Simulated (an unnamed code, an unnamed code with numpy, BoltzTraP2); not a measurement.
# Strain and the band edges of NaYS2, part 2 of 2

Aim: how do the band edges of NaYS2 move and split under small strains?

unnamed code; DFT LDA, scalar-relativistic, plane waves, PAW.

So far. Step 5 (Strained cell: uniform, -0.5 %): The pressure is -2.00 GPa.

## (9) Strained cell: along z, -0.5 %

The same strain reversed: the difference of the two runs gives the linear term.

The cell differs from the one that the last finished run ended in (a 7.037 → 6.975 Å, b 7.037 → 6.975 Å, c 7.037 → 6.975 Å, α 32.7 → 33.0°, β 32.7 → 33.0°, γ 32.7 → 33.0°).

input.yaml

```yaml
crystal:
  lattice:
    - [1.9801999974, 1.1432690015, 6.589221335]
    - [-1.9801999974, 1.1432690015, 6.589221335]
    - [0.0, -2.286538003, 6.589221335]
  atoms:
    - { symbol: Na, position: [1.0, 0.0, 0.0] }
    - { symbol: "Y", position: [0.5, 0.5, 0.5] }
    - { symbol: S, position: [0.2415094488, 0.2415094488, 0.2415094488] }
    - { symbol: S, position: [0.7584905512, 0.7584905512, 0.7584905512] }
kpoints:
  mp_grid: { grid: [6, 6, 6] }
hamiltonian:
  xc: lda
scf:
  occupations: { method: gaussian, width: 0.01 }
  n_extra_bands: 8
output:
  forces: true
  stress: true
  eigenvalues: true
  eigenstates:
    kpoints:
      - [-3.465e-06, 0.5, 0.5]
      - [0.5, -3.465e-06, 0.5]
      - [0.5, 0.5, -3.465e-06]
      - [0.0, 0.0, 0.0]
  write_potential: true
  volumetric_format: npy
relax:
  adjacent_minimum: "off"
  f_tol: 0.002
  max_steps: 30
```

Run with:

```console
$ dft run input.yaml --threads 2 --pin off --max-ram 5120MiB --backend cpu --events-out ev --progress --plain --runs-dir out
```

Numbers of over 12 decimals in the logs are rounded to 6 here.

Output:

```text
[...]
Crystal: 4 atoms, lattice volume = 89.504 Å³
Basis set: ecut = 420 eV, 1757 PW (Γ), FFT grids on a1−a2, a2, −a2+a3
Bands: 24, of which v1, the nominal top of the filled ones, is band 16 counted from 1 (15 counted from 0)
Symmetry: 12 space group operations
[...]
k-points: 32 of 216
[...]
--- Relaxed structure (4 steps of the walk, 3 accepted, 0 SCFs on fresh bases) ---
  F+E_penalty+E_count = -6958.87373207 eV   max|allowed force component| = 2.124e-4 eV/Å
  atoms:
    - { symbol: Na, position: [1.0, 0.0, -5.551115123125783e-17] }
    - { symbol: Y, position: [0.5, 0.5, 0.5] }
    - { symbol: S, position: [0.241743, 0.241743, 0.241743] }
    - { symbol: S, position: [0.758257, 0.758257, 0.758257] }
[key lines of the parts left out:]
SCF converged after 3 iterations
Free energy (F): -6958.873732 eV
Fermi energy:    6.559606 eV
P = ⅓ Tr σ = -2.5045 GPa (-25.045 kbar)
```

Wall time 7.4 s (2 threads of Arm Neoverse V2, shared host); peak memory 0.37 GiB.

From the run's Fermi level; bands 1 to 16 are filled. Levels at the listed points:

```
 k1   k2   k3  band 14 (eV)  band 15 (eV)  band 16 (eV)  band 17 (eV)  band 18 (eV)  band 19 (eV)
  0  0.5  0.5        -2.337         -1.92        -1.906         1.073         3.959         4.015
0.5    0  0.5        -2.337         -1.92        -1.906         1.073         3.959         4.015
0.5  0.5    0        -2.337         -1.92        -1.906         1.073         3.959         4.015
  0    0    0        -1.214        -1.073        -1.073          2.29          2.29           2.8
```

## (10) Deformation potentials

Levels of different cells share no zero. Differences between bands need none; single edges are taken against a deep semicore band.

This step: DFT LDA, scalar-relativistic, plane waves, PAW (unnamed code with numpy post-processing).

Numbers from this step:

```yaml
conduction_volume_potential: 5.39 eV, from the deepest semicore band
valence_volume_potential: 2.596 eV, from the deepest semicore band
longitudinal_constants: 102.8, 102.8, 59.8 GPa, along x, y and z of the run's Cartesian frame, ions relaxed
modulus_for_uniform_scaling_voigt: 42.2 GPa
bulk_modulus: 39.3 GPa
volume_deformation_potential_of_the_gap: 2.794 eV, dE_gap/dlnV
pressure_coefficient_of_the_gap: -53 meV/GPa
```

Central differences at +-0.005; hydro per unit volume strain; mean over a degenerate set; potential at the nuclei: smooth potential under a Gaussian of 0.2 Å, mean over atoms; neither reference gives absolute potentials. Deformation, by row:

```
strain        band  point  kx (Å⁻¹)  ky (Å⁻¹)  kz (Å⁻¹)  dE/d(strain), from the electrostatic potential at the nuclei (eV)  the same from the deepest semicore band (eV)  lowest branch less the mean (eV)  highest branch less the mean (eV)
 hydro  conduction      F     0.793     0.458    -0.316                                                                  -                                          5.39                                 -                                  -
 hydro     valence      Γ         0         0         0                                                                  -                                         2.596                                 0                                  0
    xx  conduction      F     0.793     0.458    -0.316                                                                  -                                          4.81                                 -                                  -
    xx  conduction      F         0    -0.916    -0.316                                                                  -                                         5.762                                 -                                  -
    xx     valence      Γ         0         0         0                                                                  -                                         1.051                            -1.963                              1.963
    zz  conduction      F     0.793     0.458    -0.316                                                                  -                                         5.812                                 -                                  -
    zz     valence      Γ         0         0         0                                                                  -                                         5.646                                 0                                  0
```

One per cent more volume, by uniform scaling, moves the gap of 2.15 eV by +28 meV.

## (11) Results

| Quantity | Value |
| --- | --- |
| conduction volume potential | 5.39 eV, from the deepest semicore band |
| valence volume potential | 2.596 eV, from the deepest semicore band |
| longitudinal constants | 102.8, 102.8, 59.8 GPa, along x, y and z of the run's Cartesian frame, ions relaxed |
| modulus for uniform scaling (Voigt) | 42.2 GPa |
| bulk modulus | 39.3 GPa |
| volume deformation potential of the gap | 2.794 eV, dE_gap/dlnV |
| pressure coefficient of the gap | -53 meV/GPa |

In words: The gap changes by 2.79 eV per unit of uniform volume strain, and by -53 meV per GPa of hydrostatic pressure. Uniform shrinking of the cell narrows the gap. Pressure strains the axes unevenly, so the pressure coefficient follows from the strain along each axis and is not the volume potential over the bulk modulus. Differences between bands need no reference. Shifts of a single edge depend on the reference, and the one used here is not absolute. Spin–orbit coupling is left out, which can shift and split bands of the heavier elements. The cell is held at the given size, where this functional leaves a pressure of -2.7 GPa; gaps, masses and elastic constants belong to that cell. Below cubic symmetry pressure strains the axes unequally, so the pressure coefficient is built from the potentials along the axes and differs from −a/B.

[Launcher and loader lines and one remark on files are left out of these logs.]

[Logs are printed without paths, hosts, clocks, repeated set-up lines and the standing remarks that a program may print on its own settings, such as how far it seeks lower states.]

[Hosts, paths, dates, database ids (printed as entryN), source tags and the programs' standing remarks are cut or masked in the printed files.]
